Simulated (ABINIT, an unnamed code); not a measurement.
# CdTe (F-43m): Bethe-Salpeter spectra with ABINIT, part 3 of 3

Wanted: excitons and ε₂ of CdTe (F-43m), with cost.

ABINIT 10.8.3 and the unnamed code; PBE and many-body steps on it, plane waves. Known limits of the many-body steps: not at the basis limit; exchange with frozen shells missing; mesh may overstate the screening; no spin-orbit coupling; coarse k mesh; bindings not settled in the k mesh.

So far. Step 12 (Empty states on the mesh, 8×8×8 mesh, 32 bands): On this mesh the gap is 0.935 eV.

## 13. Denser, shifted k mesh (8×8×8)

This step: Bethe-Salpeter equation on PBE with a scissors shift, plane waves, norm-conserving pseudopotentials.

Input file run.abi:

```
acell 3*1.0 Angstrom
rprim 
  0.000000000000 3.240000000000 3.240000000000
  3.240000000000 0.000000000000 3.240000000000
  3.240000000000 3.240000000000 0.000000000000
ntypat 2
znucl 48 52
natom 2
typat 1 2
xred 
  0.000000000000 0.000000000000 0.000000000000
  0.250000000000 0.250000000000 0.250000000000
pp_dirpath "pseudos"
pseudos "Cd.upf, Te.upf"
ecut 47
ngkpt 8 8 8
nshiftk 1
shiftk 0.11 0.21 0.31
kptopt 3
chksymbreak 0
istwfk *1
occopt 1
irdwfk 1
optdriver 99
bs_calctype 1
mbpt_sciss 1.089 eV
bs_loband 16
nband 22
bs_exchange_term 1
bs_coulomb_term 21
bs_coupling 0
bs_algorithm 2
bs_freq_mesh 0 8 0.05 eV
zcut 0.15 eV
ecuteps 3
ecutwfn 23.5
inclvkb 2
mdf_epsinf 8.67
irdden 1
bs_haydock_niter 300
bs_haydock_tol -0.02 0
indata_prefix "in"
outdata_prefix "out"
tmpdata_prefix "tmp"
```

Run with:

```console
OMP_NUM_THREADS=1 mpirun -n 8 abinit run.abi > log
```

Numbers of over 12 decimals in the logs are rounded to 6 here.

The program printed:

```text
.Version 10.8.3 of ABINIT. v10.8.2 released Aug 2026.

 Symmetries : space group F-4 3 m (#216); Bravais cF (face-center cubic)
[... echo of the input left out ...]
== DATASET  1 ==================================================================
-   mpi_nproc: 8, omp_nthreads: 1 (-1 if OMP is not activated)

--- !DatasetInfo
iteration_state: {dtset: 1, }
dimensions: {natom: 2, nkpt: 512, mband: 22, nsppol: 1, nspinor: 1, nspden: 1, mpw: 2529, }
cutoff_energies: {ecut:  23.5, pawecutdg:  -1.0, }
[...]
0.0500   8.9307   0.0223   6.8936   0.0051   7.4364   0.0069
   0.1000   8.9412   0.0450   6.8962   0.0102   7.4399   0.0139
[...]
0.4000   9.1705   0.2229   6.9474   0.0421   7.5100   0.0580
   0.4500   9.2428   0.2691   6.9622   0.0478   7.5304   0.0660

== END DATASET(S) ==============================================================
================================================================================

 -outvars: echo values of variables after computation  --------
           etotal      0.0000000000E+00
            nband          22
             nkpt         512
          spgroup         216
 [... the other variables as echoed above ...]

 Calculation completed.
```

This step gave:

| Item | Value |
| --- | --- |
| direct gap of the transition levels | 2.024 eV |
| transitions in the window | 6144 |
| Coulomb term of one mesh cell | 0.1445 eV |

The ε₂ has structure finer than the step of the table below, so its rows give means over 0.25 eV, whole bins alone (the curve runs from 0 to 7.95 eV). Peaks (eV: height): BSE 3.500: 11.0, 5.250: 14.4; no electron-hole interaction 3.700: 8.25, 5.500: 15.1; Kohn-Sham, no shift 2.650: 8.21, 4.400: 15.1.

Mean over the three Cartesian directions of q; broadening 0.15 eV; transition window only. Limits: finite bands, cutoff and mesh; exchange with frozen shells missing; no spin-orbit coupling; exciton not shown settled in the k mesh. ε₂ against photon energy; means over each step:

| photon energy (eV) | BSE | no electron-hole interaction | Kohn-Sham, no shift |
| --- | --- | --- | --- |
| 0.25 | 0.0350 | 0.0255 | 0.120 |
| 0.50 | 0.0737 | 0.0532 | 0.331 |
| 0.75 | 0.121 | 0.0860 | 1.09 |
| 1.00 | 0.189 | 0.129 | 2.07 |
| 1.25 | 0.307 | 0.196 | 1.24 |
| 1.50 | 0.602 | 0.329 | 1.86 |
| 1.75 | 1.81 | 0.757 | 2.83 |
| 2.00 | 2.40 | 2.05 | 3.43 |
| 2.25 | 1.64 | 1.51 | 4.15 |
| 2.50 | 3.00 | 1.49 | 7.08 |
| 2.75 | 4.20 | 2.61 | 7.29 |
| 3.00 | 4.78 | 3.33 | 6.77 |
| 3.25 | 7.17 | 3.63 | 8.04 |
| 3.50 | 10.5 | 6.04 | 7.82 |
| 3.75 | 8.31 | 7.78 | 7.03 |
| 4.00 | 8.64 | 6.58 | 7.90 |
| 4.25 | 8.87 | 7.74 | 12.4 |
| 4.50 | 7.61 | 8.04 | 13.9 |
| 4.75 | 7.26 | 7.29 | 10.3 |
| 5.00 | 10.2 | 7.23 | 9.20 |
| 5.25 | 13.6 | 10.5 | 8.00 |
| 5.50 | 9.47 | 14.5 | 7.94 |
| 5.75 | 7.05 | 11.4 | 8.30 |
| 6.00 | 6.23 | 9.47 | 7.11 |
| 6.25 | 5.49 | 8.45 | 5.92 |
| 6.50 | 6.23 | 7.77 | 5.57 |
| 6.75 | 6.75 | 8.31 | 4.78 |
| 7.00 | 5.48 | 7.71 | 3.86 |
| 7.25 | 4.80 | 6.19 | 3.43 |
| 7.50 | 4.64 | 5.72 | 2.77 |
| 7.75 | 4.21 | 5.12 | 2.08 |

## 14. Screening cutoff above the file's

Edit run.abi of step 13 so:

```diff
@@ -15,6 +15,6 @@
 ecut 47
-ngkpt 8 8 8
+ngkpt 4 4 4
 nshiftk 1
-shiftk 0.11 0.21 0.31
-kptopt 3
+shiftk 0 0 0
+kptopt 1
 chksymbreak 0
@@ -27,16 +27,13 @@
 bs_loband 16
-nband 22
+nband 20
 bs_exchange_term 1
-bs_coulomb_term 21
+bs_coulomb_term 11
 bs_coupling 0
-bs_algorithm 2
-bs_freq_mesh 0 8 0.05 eV
+bs_algorithm 1
+bs_freq_mesh 0 5 0.05 eV
 zcut 0.15 eV
-ecuteps 3
+ecuteps 16.5
 ecutwfn 23.5
 inclvkb 2
-mdf_epsinf 8.67
-irdden 1
-bs_haydock_niter 300
-bs_haydock_tol -0.02 0
+irdscr 1
 indata_prefix "in"
```

The program printed:

```text
.Version 10.8.3 of ABINIT. v10.8.2 released Aug 2026.

 Symmetries : space group F-4 3 m (#216); Bravais cF (face-center cubic)
[... echo of the input left out ...]
== DATASET  1 ==================================================================
-   mpi_nproc: 8, omp_nthreads: 1 (-1 if OMP is not activated)

--- !DatasetInfo
iteration_state: {dtset: 1, }
dimensions: {natom: 2, nkpt: 8, mband: 20, nsppol: 1, nspinor: 1, nspden: 1, mpw: 2525, }
cutoff_energies: {ecut:  23.5, pawecutdg:  -1.0, }
electrons: {nelect:   3.60000000E+01, charge:   0.00000000E+00, occopt:   1.00000000E+00, tsmear:   1.00000000E-02, }

 Exciton: Calculation of dielectric properties by solving the Bethe-Salpeter equation
 in frequency domain and reciprocal space on a transitions basis set.
 Based on a program developed by L. Reining, V. Olevano, F. Sottile,
 S. Albrecht, and G. Onida. Incorporated in ABINIT by M. Giantomassi.

.Using double precision arithmetic ; gwpc =  8

[... cell and pseudopotentials left out ...]
--------------------------------------------------------------------------------

 ==== K-mesh for the wavefunctions ====
 Number of points in the irreducible wedge :     8
[... list of points left out ...]
 Together with 24 symmetry operations and time-reversal symmetry
 yields    64 points in the full Brillouin Zone.

 ==== Q-mesh for the screening function ====
 Number of points in the irreducible wedge :     8
[... list of points left out ...]
 Together with 24 symmetry operations and time-reversal symmetry
 yields    64 points in the full Brillouin Zone.

 vcoul_init : cutoff-mode = AUXILIARY_FUNCTION
 q-points for optical limit:   1
     1)      0.000010    0.000020    0.000030
 setmesh: FFT mesh size selected  =    27x   27x   27
[...]
q = (  0.974460  0.974460  0.000000) [r.l.u.]
 Number of electrons calculated from density =   35.9733; Expected =   36.0000
 average of density, n =  0.078364
 r_s =    1.4497
 omega_plasma =   27.0032 [eV]

. Writing resonant excitonic Hamiltonian on file out_BSR; file size=   0.00 [Gb].
 Direct diagonalization of the resonant excitonic Hamiltonian, Matrix size= 384
. Using LAPACK sequential version.
 Excitonic eigenvalues in eV up to n=   32
   1.77743   1.77795   1.77885   3.34672   3.35588   3.35605   3.40885   3.41380
   3.41395   3.43386   3.43406   3.44870   3.44884   3.44889   3.45102   3.45103
   3.45261   3.45272   3.45278   3.60919   3.60943   3.62160   3.62245   3.62273
   3.62366   3.62536   3.62536   4.92213   4.92796   4.93027   4.94477   4.94655

 First excitonic eigenvalue=    1.78 [eV]
 Last  excitonic eigenvalue=   10.66 [eV]

 GW  direct gap       1.86  0.00 [eV]
 EXC direct gap       1.78  0.00 [eV]
 EXC binding energy   0.08  0.00 [eV]

 Excitonic eigenvalues up to the GW energy gap [eV]
  1 (  1.78  0.00)
  2 (  1.78  0.00)
  3 (  1.78  0.00)

 Macroscopic dielectric function:
 omega [eV] <KS_RPA_nlf>  <GW_RPA_nlf>  <BSE>
   0.0000  27.8174   0.0000  15.1833   0.0000  16.4728   0.0000
   0.0500  27.8833   0.4634  15.1896   0.0390  16.4807   0.0492
   0.1000  28.0834   0.9475  15.2087   0.0783  16.5048   0.0988
[...]
0.4000  32.7943   6.2009  15.6059   0.3390  17.0064   0.4313
   0.4500  34.3544   8.1733  15.7240   0.3902  17.1564   0.4977

 Writing KS-RPA macroscopic dielectric function without local fields to file: out_RPA_NLF_MDF
 Writing GW-RPA macroscopic dielectric function without local fields to file: out_GW_NLF_MDF
 Writing EXC Macroscopic dielectric function to file: out_EXC_MDF

== END DATASET(S) ==============================================================
================================================================================

 -outvars: echo values of variables after computation  --------
           etotal      0.0000000000E+00
            nband          20
             nkpt           8
          spgroup         216
 [... the other variables as echoed above ...]

 Calculation completed.
```

The run ended normally, though the input holds a fault or crude settings.

The fault put into this input: screening cutoff above the file's.

## 15. The runs together

| run | mesh | transitions | broadening (eV) | direct gap (eV) | lowest state (eV) | binding (eV) | mesh cell's term (eV) | tallest peak (eV) | height |
| --- | --- | --- | --- | --- | --- | --- | --- | --- | --- |
| excitons | 4×4×4 | 768 | 0.15 | 1.860 | 1.777 | 0.083 | 0.088 | 1.80 | 54.5 |
| triplet (no exchange term) | 4×4×4 | 384 | 0.15 | 1.860 | 1.762 | 0.098 | 0.088 | - | - |
| beyond Tamm-Dancoff | 4×4×4 | 384 | 0.15 | 1.860 | 1.780 | 0.080 | 0.088 | 1.80 | 53.7 |
| model screening | 4×4×4 | 768 | 0.15 | 1.860 | - | - | 0.289 | 1.60 | 52.5 |
| denser, shifted k mesh (6×6×6) | 6×6×6 | 2592 | 0.15 | 2.124 | - | - | 0.193 | 5.30 | 12.8 |
| denser, shifted k mesh (8×8×8) | 8×8×8 | 6144 | 0.15 | 2.024 | - | - | 0.144 | 5.25 | 14.4 |

## 16. What came out

| Item | Value |
| --- | --- |
| excitons | lowest state 1.777 eV (not settled in the k mesh) |
| triplet (no exchange term) | lowest state 1.762 eV (not settled in the k mesh) |
| beyond Tamm-Dancoff | lowest state 1.780 eV (not settled in the k mesh) |
| model screening | tallest peak 1.6 eV |
| denser, shifted k mesh (6×6×6) | tallest peak 5.3 eV |
| denser, shifted k mesh (8×8×8) | tallest peak 5.2 eV |

In words: On the 4×4×4 mesh the lowest exciton lies at 1.777 eV, 0.083 eV below the direct gap; one cell of the mesh carries a screened Coulomb term of 0.09 eV, so this binding is not shown settled. Triplet (no exchange term), against «excitons (4×4×4)»: the lowest state moves by −0.015 eV (keys changed: nband, bs_exchange_term and bs_freq_mesh). Triplets are dark. Beyond Tamm-Dancoff, against «excitons (4×4×4)»: the lowest state stays within 0.01 eV (keys changed: nband, bs_coupling and bs_freq_mesh). Model screening, against «excitons (4×4×4)»: the tallest peak goes from 1.80 eV to 1.60 eV (keys changed: bs_coulomb_term, bs_algorithm, irdscr, mdf_epsinf, irdden, bs_haydock_niter and bs_haydock_tol). Denser, shifted k mesh (6×6×6), against «model screening (4×4×4)»: the tallest peak goes from 1.60 eV to 5.30 eV (keys changed: ngkpt, shiftk, kptopt and ecuteps). Denser, shifted k mesh (8×8×8), against «denser, shifted k mesh (6×6×6)»: the tallest peak goes from 5.30 eV to 5.25 eV (keys changed: ngkpt). For «beyond Tamm-Dancoff» the program prints the energy to 0.01 eV alone, so further digits and smaller shifts mean nothing. A rigid shift treats all transitions alike. In the G0W0 table the openings from the upper filled bands to the empty bands at the same k run from +1.09 to +1.25 eV (median +1.25), where the shift is +1.09 eV, so peaks stand off by such differences. Lines within a few meV of each other can be one level split by numerical noise, or distinct levels. Screening is static and electronic alone, and only transitions inside the band window count. The norm-conserving file of at least one element keeps a d shell over frozen s and p shells of the same row. Exchange with those shells is missing from the self-energy, an error of 0.3 to 0.9 eV in cases checked, whose sign depends on which edge lies on those atoms. The many-body steps are scalar-relativistic: spin-orbit coupling is not in them.

[Paths, hosts, dates, memory and timing lines, banners, echoed tables and standing remarks are left out of the program output.]

[Logs are printed without paths, hosts, clocks, repeated set-up lines and the standing remarks that a program may print on its own settings, such as how far it seeks lower states.]

[Runs of the session that timed out or met a known fault of the program may be left out.]

[Hosts, paths, dates, database ids (printed as entryN), source tags and the programs' standing remarks are cut or masked in the printed files.]

[G0W0 gaps are taken among the corrected bands and points alone; a level outside them can change the order at an edge.]

[Where the unnamed code stands beside ABINIT at settings called matched, ABINIT's density can come from a denser mesh and the files from another edition; pairs whose starting gaps differed by over 0.03 eV were left out, so agreement reads better than it is.]
